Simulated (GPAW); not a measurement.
## Bands by layer and vacuum level of trilayer P

Wanted: the bands by layer, the work function or ionisation potential, and valence spectra of trilayer P.

Calculated with GPAW 26.7.0; DFT, PBEsol, PAW datasets of GPAW, plane waves, scalar-relativistic.

## (1) The structure

The cell holds 12 atoms: 12 P. Its edges and angles: a = 4.379 Å, b = 3.316 Å, c = 27.615 Å, α = 90.0°, β = 90.0°, γ = 90.0°. It derives from P. How the cell was made: sheets cut from a layered crystal; 3 sheets. Regions: L1, 2 atoms (2 P); L2, 2 atoms (2 P); L3, 2 atoms (2 P); mid, 2 atoms (2 P); rest, 4 atoms (4 P). Vacuum lies along c.

As a file:

```xyz
12
Lattice="4.3793 0.0000 0.0000 0.0000 3.3164 0.0000 0.0000 0.0000 27.6148" Properties=species:S:1:pos:R:3
P     1.8363    0.0000   20.1148
P     0.3533    1.6582   20.1148
P     4.0260    1.6582   17.9840
P     2.5430    0.0000   17.9840
P     1.8363    1.6582   14.8728
P     0.3533    0.0000   14.8728
P     4.0260    0.0000   12.7420
P     2.5430    1.6582   12.7420
P     1.8363    0.0000    9.6308
P     0.3533    1.6582    9.6308
P     4.0260    1.6582    7.5000
P     2.5430    0.0000    7.5000
```

## (2) Relaxing the atoms

The cut or typed positions aren't at rest, and spectra shift with geometry, so the relaxation comes first.

File run.py:

```python
import json
import numpy as np
from ase import Atoms
from ase.parallel import paropen
from gpaw import GPAW, PW, FermiDirac, Mixer, MixerDif, setup_paths
from ase.constraints import FixAtoms
from ase.optimize import BFGS

setup_paths.insert(0, '.')
atoms = Atoms(['P', 'P', 'P', 'P', 'P', 'P', 'P', 'P', 'P', 'P', 'P', 'P'],
              cell=[[4.3793, 0.0, 0.0], [0.0, 3.3164, 0.0], [0.0, 0.0, 27.614768]],
              scaled_positions=[[0.41932, 0.0, 0.728406], [0.08068, 0.5, 0.728406], [0.91932, 0.5, 0.651246], [0.58068, 0.0, 0.651246], [0.41932, 0.5, 0.53858], [0.08068, 0.0, 0.53858], [0.91932, 0.0, 0.46142], [0.58068, 0.5, 0.46142], [0.41932, 0.0, 0.348754], [0.08068, 0.5, 0.348754], [0.91932, 0.5, 0.271594], [0.58068, 0.0, 0.271594]],
              pbc=(True, True, True))
params = dict(mode=PW(420),
              xc='PBEsol',
              kpts={'size': (6, 6, 1), 'gamma': True},
              occupations=FermiDirac(0.02),
              nbands=-11,
              maxiter=200,
              txt='gs.txt',
              mixer=Mixer(0.05, 8, 80))
atoms.calc = calc = GPAW(**params)
opt = BFGS(atoms, trajectory='relax.traj', logfile='relax.log')
done = opt.run(fmax=0.03, steps=45)
atoms.get_potential_energy()
ef = calc.get_fermi_level()
nk, ns = len(calc.get_ibz_k_points()), calc.get_number_of_spins()
out = dict(free=atoms.get_potential_energy(force_consistent=True), ef=ef, nel=calc.get_number_of_electrons(), cell=atoms.cell[:], frac=atoms.get_scaled_positions(wrap=False),
           eig=[[calc.get_eigenvalues(k, s) for k in range(nk)] for s in range(ns)], forces=atoms.get_forces(apply_constraint=False), done=bool(done))
out['v'] = calc.get_electrostatic_potential().mean(axis=(0, 1))
with paropen('out.json', 'w') as f:
    json.dump(out, f, default=lambda a: a.tolist())
```

Launch:

```bash
gpaw-setup -f PBEsol P > setup.log
OMP_NUM_THREADS=1 mpirun -n 4 gpaw python run.py > run.log
```

Numbers of over 12 decimals in the logs are rounded to 6 here.

Output:

```text
__  _  _
 | _ |_)|_||  |
 |__||  | ||/\| - 26.7.0

units:  Angstrom and eV
cores:  4
OpenMP: True

Versions:

Paths:

Git-hashes:

OMP_NUM_THREADS: 1

Environment variables:
  GPAW_CPUPY:          False
  GPAW_DEBUG:          False
  GPAW_MPI_BACKEND:    cgpaw
  GPAW_MPI_OPTIONS:    None
  GPAW_NO_C_EXTENSION: False
  GPAW_NO_GPU_MPI:     False
  GPAW_TRACE:          False
  GPAW_USE_GPUS:       False

Input parameters:
  mode=PW(ecut=420.0),
  kpts=MonkhorstPack(size=(6, 6, 1), gamma=True),
  maxiter=200,
  mixer=Pulay(name='pulay', nmaxold=8, beta=0.05, weight=80, sigma=0.015, g_ss=None),
  nbands=-11,
  occupations=Occupations(name='fermi-dirac', width=0.02, fixmagmom=False),
  xc=XC(name='PBEsol')

Diagonalizing LCAO Hamiltonian
Converting LCAO to pw mode
   .----------.
  /|          |
 * |          |
 | |          |
 | |          |
 | |          |
 | |          |
 | |          |
 | |          |
 | |          |
 | P          |
 | |  P       |
 | |          |
 | |        P |
 | |   P      |
 | |          |
 | |          |
 | |   P      |
 |P|          |
 | |    P     |
 | |       P  |
 | |          |
 | |          |
 | P          |
 | |  P       |
 | |          |
 | |        P |
 | |   P      |
 | |          |
 | |          |
 | |          |
[...]
| .----------.
 |/          /
 *----------*

Atoms  # Å, Bohr magnetons
|    | symbol |        x |        y |         z |    initial magnetic moments |
|----|--------|----------|----------|-----------|-----------------------------|
|  0 |      P | 1.836328 | 0.000000 | 20.114763 | ( 0.0000,  0.0000,  0.0000) |
|  1 |      P | 0.353322 | 1.658200 | 20.114763 | ( 0.0000,  0.0000,  0.0000) |
|  2 |      P | 4.025978 | 1.658200 | 17.984007 | ( 0.0000,  0.0000,  0.0000) |
|  3 |      P | 2.542972 | 0.000000 | 17.984007 | ( 0.0000,  0.0000,  0.0000) |
|  4 |      P | 1.836328 | 1.658200 | 14.872762 | ( 0.0000,  0.0000,  0.0000) |
|  5 |      P | 0.353322 | 0.000000 | 14.872762 | ( 0.0000,  0.0000,  0.0000) |
|  6 |      P | 4.025978 | 0.000000 | 12.742006 | ( 0.0000,  0.0000,  0.0000) |
|  7 |      P | 2.542972 | 1.658200 | 12.742006 | ( 0.0000,  0.0000,  0.0000) |
|  8 |      P | 1.836328 | 0.000000 |  9.630761 | ( 0.0000,  0.0000,  0.0000) |
|  9 |      P | 0.353322 | 1.658200 |  9.630761 | ( 0.0000,  0.0000,  0.0000) |
| 10 |      P | 4.025978 | 1.658200 |  7.500005 | ( 0.0000,  0.0000,  0.0000) |
| 11 |      P | 2.542972 | 0.000000 |  7.500005 | ( 0.0000,  0.0000,  0.0000) |

Unit cell  # Å
| periodic |        x |        y |         z |   lengths |    angles |
|----------|----------|----------|-----------|-----------|-----------|
|      yes | 4.379300 | 0.000000 |  0.000000 |  4.379300 | 90.000000 |
|      yes | 0.000000 | 3.316400 |  0.000000 |  3.316400 | 90.000000 |
|      yes | 0.000000 | 0.000000 | 27.614768 | 27.614768 | 90.000000 |

Number of symmetries: 4
Symmetry operations  # r_c * U_cc + t_c -> r_c
|   | kind |            matrix            |
|---|------|------------------------------|
| 0 |  E   |  1, 0, 0,  0, 1, 0,  0, 0, 1 |
| 1 |  σ   |  1, 0, 0,  0,-1, 0,  0, 0, 1 |
| 2 |  C2  | -1, 0, 0,  0, 1, 0,  0, 0,-1 |
| 3 |  i   | -1, 0, 0,  0,-1, 0,  0, 0,-1 |

BZ-sampling:
  Number of BZ points: 36
  Number of IBZ points: 16

  Monkhorst-Pack size: [6, 6, 1]
  Monkhorst-Pack shift: [0.083333, 0.083333, 0.0]

K-points  # in reciprocal-cell coordinates
|     |                                coordinates |     weight |
|-----|--------------------------------------------|------------|
|   0 | (  0.00000000,   0.00000000,   0.00000000) | 0.02777778 |
|   1 | (  0.00000000,   0.16666667,   0.00000000) | 0.05555556 |
|   2 | (  0.00000000,   0.33333333,   0.00000000) | 0.05555556 |
|   3 | (  0.00000000,   0.50000000,   0.00000000) | 0.02777778 |
|   4 | (  0.16666667,   0.00000000,   0.00000000) | 0.05555556 |
|   5 | (  0.16666667,   0.16666667,   0.00000000) | 0.11111111 |
|   6 | (  0.16666667,   0.33333333,   0.00000000) | 0.11111111 |
|   7 | (  0.16666667,   0.50000000,   0.00000000) | 0.05555556 |
|   8 | (  0.33333333,   0.00000000,   0.00000000) | 0.05555556 |
|   9 | (  0.33333333,   0.16666667,   0.00000000) | 0.11111111 |
| ... |                                            |            |
|  15 | (  0.50000000,   0.50000000,   0.00000000) | 0.02777778 |

Plane wave coefficients: 7893
Cutoff: 420.0 eV

Spin-components: 1 (collinear spins)
Bands:           41
Projectors:      60
Spin-degeneracy: 2
Datatype:        complex128

  Storage: CPU
  Wave functions: 82_844_928 bytes (20_711_232 per core)
  Projectors: 52_535_808 bytes (13_133_952 per core)

Parallelization:
  kpt:    4
  domain: 1
  band:   1

Density:
  Valence electrons: 60.0
  Components: 1
  Grid points: [ 21  16 135]
  Charge: 0.0  # |e|

Potential:
  Grid points: [ 21  16 135]

species:
  P:
    name:    Phosphorus
    Z:       15.0
    valence: 5
    core:    10
    charge:  0.0  # [|e|]
    compensation charges:
      type: gauss
      rc: 0.30  # [Å]
      lmax: 2
    cutoffs:
      filter: 1.69  # [Å]
      core: 1.81  # [Å]
    projectors
    | kind |    occ | energy [eV] | rcut [Å] |
    |------|--------|-------------|----------|
    |   3s |  2.000 |     -13.916 |    0.953 |
    |   3p |  3.000 |      -5.479 |    0.953 |
    |    s |        |      13.296 |    0.953 |
    |    p |        |      21.732 |    0.953 |
    |    d |        |       0.000 |    0.953 |

    Using partial waves for P as LCAO basis

Reference energy: -111442.700914  # eV

eigensolver:
  PPCG
  Converge bands: occupied
  niter=2

density mixing:
  Pulay-Mixer
  Linear mixing parameters: 0.05
  Old densities: 8
  Fourier metric: weight=80, sigma=0.015

occupation numbers:
  Fermi-Dirac:
    width: 0.0200  # eV

poisson solver:
  ecut: 3360.0  # eV

xc functional:
  name: PBEsol with 2 nearest neighbor stencil

Initialization done in: 3.005 s

convergence criteria:
- Maximum [total energy] change in last 3 cyles: 0.0005 eV / valence electron
- Maximum integral of absolute [dens]ity change: 0.0001 electrons / valence electron
- Maximum integral of absolute [eigenst]ate change: 4e-08 eV^2 / valence electron
maximum number of iterations: 200

SCF iterations
|iter     |     time |      energy | eigst |  dens |
|---------|----------|-------------|-------|-------|
|iter:   1|       0s |  -68.524683 | +0.19 |       |
|iter:   2|       3s |  -68.828006 | -1.46 | -1.00 |
|iter:   3|       5s |  -68.675283 | -2.72 | -1.05 |
|iter:   4|       8s |  -68.438935 | -2.27 | -1.14 |
|iter:   5|      10s |  -68.430471 | -3.37 | -1.92 |
[...]
|        ... |               |           |
[...]
|        ... |               |           |
[...]
Gap: 0.014 eV
Transition (v -> c):
  (s=0, k=0, n=29, [0.00, 0.00, 0.00]) -> (s=0, k=0, n=30, [0.00, 0.00, 0.00])
No difference between direct/indirect transitions

Forces  # eV/Ang
|        x |       y |        z |
|----------|---------|----------|
| -0.00437 | 0.00000 |  0.02364 |  # P    0
|  0.00436 | 0.00000 |  0.02362 |  # P    1
|  0.05651 | 0.00000 | -0.05410 |  # P    2
| -0.05651 | 0.00000 | -0.05411 |  # P    3
[...]
Force computation time: 0.739  # s
   .----------.
  /|          |
 * |          |
[...]
| P          |
[...]
|P|          |
[...]
| P          |
[...]
| .----------.
 |/          /
 *----------*

Atoms  # Å, Bohr magnetons
|    | symbol |        x |         y |         z |    initial magnetic moments |
|----|--------|----------|-----------|-----------|-----------------------------|
[...]
Unit cell  # Å
| periodic |        x |        y |         z |   lengths |    angles |
|----------|----------|----------|-----------|-----------|-----------|
|      yes | 4.379300 | 0.000000 |  0.000000 |  4.379300 | 90.000000 |
|      yes | 0.000000 | 3.316400 |  0.000000 |  3.316400 | 90.000000 |
|      yes | 0.000000 | 0.000000 | 27.614768 | 27.614768 | 90.000000 |

Initialization done in: 0.825 s

convergence criteria:
- Maximum [total energy] change in last 3 cyles: 0.0005 eV / valence electron
- Maximum integral of absolute [dens]ity change: 0.0001 electrons / valence electron
- Maximum integral of absolute [eigenst]ate change: 4e-08 eV^2 / valence electron
maximum number of iterations: 200

SCF iterations
|iter     |     time |      energy | eigst |  dens |
|---------|----------|-------------|-------|-------|
|iter:   1|      65s |  -68.570340 | -2.39 |       |
|iter:   2|      67s |  -68.468434 | -2.94 | -1.90 |
|iter:   3|      70s |  -68.434160 | -2.89 | -2.19 |
|iter:   4|      72s |  -68.433031 | -4.22 | -2.56 |
|iter:   5|      75s |  -68.429263c| -4.07 | -2.71 |
[...]
|iter:   9|      85s |  -68.428386c| -5.46 | -3.30 |
|iter:  10|      87s |  -68.428356c| -6.71 | -3.64 |
|iter:  11|      90s |  -68.428332c| -6.58 | -3.73 |
|iter:  12|      93s |  -68.428332c| -7.91c| -4.16c|

Converged in 12 steps
SCF loop duration: 29.941 s (2.495 s/step)
Energy contributions relative to reference atoms: (reference = -111442.700914)

Energy contributions:
  Kinetic:          65.093691
  Coulomb:         -63.184217
  Zero:             -0.265108
  External:          0.000000
  Xc:              -70.071942
  Entropy:          -0.001512
  Spinorbit:         0.000000
  ----------------------------
  Free energy:     -68.429088
  Extrapolated:    -68.428332

dipole moment: (0.000386, -53.950300, 0.002433)  # |e|*Ang

Fermi level: 1.854
Eigenvalues  # (at kpt = [0.000, 0.000, 0.000])
| band index |      eig [eV] | occ [0-2] |
|------------|---------------|-----------|
[...]
|        ... |               |           |
[...]
|        ... |               |           |
[...]
Gap: 0.053 eV
Transition (v -> c):
  (s=0, k=0, n=29, [0.00, 0.00, 0.00]) -> (s=0, k=0, n=30, [0.00, 0.00, 0.00])
No difference between direct/indirect transitions

Forces  # eV/Ang
|        x |       y |        z |
|----------|---------|----------|
[...]
Force computation time: 0.696  # s
   .----------.
  /|          |
 * |          |
[...]
| P          |
[...]
| |        P |
 | |   P      |
[...]
| |   P      |
 |P|          |
 | |    P     |
 | |       P  |
[...]
| |          |
 | P          |
 | |  P       |
 | |          |
 | |        P |
 | |   P      |
 | |          |
 | |          |
 | |          |
 | |          |
 | |          |
 | |          |
 | .----------.
 |/          /
 *----------*

Atoms  # Å, Bohr magnetons
|    | symbol |        x |         y |         z |    initial magnetic moments |
|----|--------|----------|-----------|-----------|-----------------------------|
[...]
|  4 |      P | 1.840734 |  1.658200 | 14.881085 | ( 0.0000,  0.0000,  0.0000) |
|  5 |      P | 0.348917 |  0.000000 | 14.881085 | ( 0.0000,  0.0000,  0.0000) |
|  6 |      P | 4.030383 |  0.000000 | 12.733683 | ( 0.0000,  0.0000,  0.0000) |
|  7 |      P | 2.538566 |  1.658200 | 12.733683 | ( 0.0000,  0.0000,  0.0000) |
|  8 |      P | 1.841297 | -0.000000 |  9.635909 | ( 0.0000,  0.0000,  0.0000) |
|  9 |      P | 0.348353 |  1.658200 |  9.635909 | ( 0.0000,  0.0000,  0.0000) |
| 10 |      P | 4.025662 |  1.658200 |  7.498074 | ( 0.0000,  0.0000,  0.0000) |
| 11 |      P | 2.543287 | -0.000000 |  7.498073 | ( 0.0000,  0.0000,  0.0000) |

Unit cell  # Å
| periodic |        x |        y |         z |   lengths |    angles |
|----------|----------|----------|-----------|-----------|-----------|
|      yes | 4.379300 | 0.000000 |  0.000000 |  4.379300 | 90.000000 |
|      yes | 0.000000 | 3.316400 |  0.000000 |  3.316400 | 90.000000 |
|      yes | 0.000000 | 0.000000 | 27.614768 | 27.614768 | 90.000000 |

Initialization done in: 0.763 s

convergence criteria:
- Maximum [total energy] change in last 3 cyles: 0.0005 eV / valence electron
- Maximum integral of absolute [dens]ity change: 0.0001 electrons / valence electron
- Maximum integral of absolute [eigenst]ate change: 4e-08 eV^2 / valence electron
maximum number of iterations: 200

SCF iterations
|iter     |     time |      energy | eigst |  dens |
|---------|----------|-------------|-------|-------|
|iter:   1|      96s |  -68.429846c| -4.41 |       |
|iter:   2|      99s |  -68.428890c| -5.00 | -2.93 |
|iter:   3|     101s |  -68.428507c| -4.99 | -3.23 |
|iter:   4|     104s |  -68.428507c| -5.95 | -3.60 |
|iter:   5|     106s |  -68.428445c| -6.01 | -3.85 |
|iter:   6|     109s |  -68.428451c| -6.76 | -3.93 |
|iter:   7|     111s |  -68.428458c| -7.03 | -4.22c|
|iter:   8|     114s |  -68.428450c| -7.45c| -4.14c|

Converged in 8 steps
SCF loop duration: 20.037 s (2.505 s/step)
Energy contributions relative to reference atoms: (reference = -111442.700914)

Energy contributions:
  Kinetic:          65.258844
  Coulomb:         -63.307783
  Zero:             -0.265582
  External:          0.000000
  Xc:              -70.113163
  Entropy:          -0.001532
  Spinorbit:         0.000000
  ----------------------------
  Free energy:     -68.429216
  Extrapolated:    -68.428450

dipole moment: (-0.000542, -53.950603, -0.003419)  # |e|*Ang

Fermi level: 1.855
Eigenvalues  # (at kpt = [0.000, 0.000, 0.000])
| band index |      eig [eV] | occ [0-2] |
|------------|---------------|-----------|
[...]
|        ... |               |           |
[...]
|         31 |         2.406 |     0.000 |
|         32 |         2.499 |     0.000 |
|         33 |         2.579 |     0.000 |
|         34 |         2.670 |     0.000 |
|         35 |         2.826 |     0.000 |
|         36 |         3.746 |     0.000 |
|         37 |         3.922 |     0.000 |
|        ... |               |           |
|         40 |         4.764 |     0.000 |

Gap: 0.051 eV
Transition (v -> c):
  (s=0, k=0, n=29, [0.00, 0.00, 0.00]) -> (s=0, k=0, n=30, [0.00, 0.00, 0.00])
No difference between direct/indirect transitions

Forces  # eV/Ang
|        x |       y |        z |
|----------|---------|----------|
[...]
| -0.00478 | 0.00000 |  0.00236 |  # P    4
|  0.00478 | 0.00000 |  0.00236 |  # P    5
| -0.00478 | 0.00000 | -0.00236 |  # P    6
|  0.00478 | 0.00000 | -0.00236 |  # P    7
| -0.01789 | 0.00000 |  0.02189 |  # P    8
|  0.01788 | 0.00000 |  0.02190 |  # P    9
|  0.00685 | 0.00000 |  0.01975 |  # P   10
| -0.00684 | 0.00000 |  0.01976 |  # P   11

Force computation time: 0.682  # s
```

Wall time 2 min (4 MPI ranks of Intel Xeon Platinum 8259CL at 2.50GHz (Skylake/Cascade Lake), shared host).

Relaxation path:

```tsv
step	energy less that of the first step (eV)	largest force (eV/Å)
1	0.0000	0.1246
2	-0.0013	0.1028
3	-0.0039	0.0386
4	-0.0040	0.0283
```

The relaxed structure:

```xyz
12
Lattice="4.3793 0.0000 0.0000 0.0000 3.3164 0.0000 0.0000 0.0000 27.6148" Properties=species:S:1:pos:R:3
P     1.8360    0.0000   20.1167
P     0.3536    1.6582   20.1167
P     4.0309    1.6582   17.9789
P     2.5380    0.0000   17.9789
P     1.8407    1.6582   14.8811
P     0.3489    0.0000   14.8811
P     4.0304    0.0000   12.7337
P     2.5386    1.6582   12.7337
P     1.8413    0.0000    9.6359
P     0.3484    1.6582    9.6359
P     4.0257    1.6582    7.4981
P     2.5433    0.0000    7.4981
```

Numbers from this step:

```
free energy               : -68.4292 eV
Fermi energy              : 1.855 eV
work function, upper face : 4.440 eV
work function, lower face : 4.440 eV
```

The relaxation ends 0.3 meV an atom lower, with a reported largest force of 0.028 eV/Å.

(Continued in part 2 of 2.)

[Logs are printed without paths, hosts, clocks, repeated set-up lines and the standing remarks that a program may print on its own settings, such as how far it seeks lower states.]

[Hosts, paths, dates, database ids (printed as entryN), source tags and the programs' standing remarks are cut or masked in the printed files.]

[Maps of the electrostatic potential energy from the unnamed code leave out the sawtooth potential of an applied field or a dipole correction, so their vacuum need not be flat; work functions include it.]
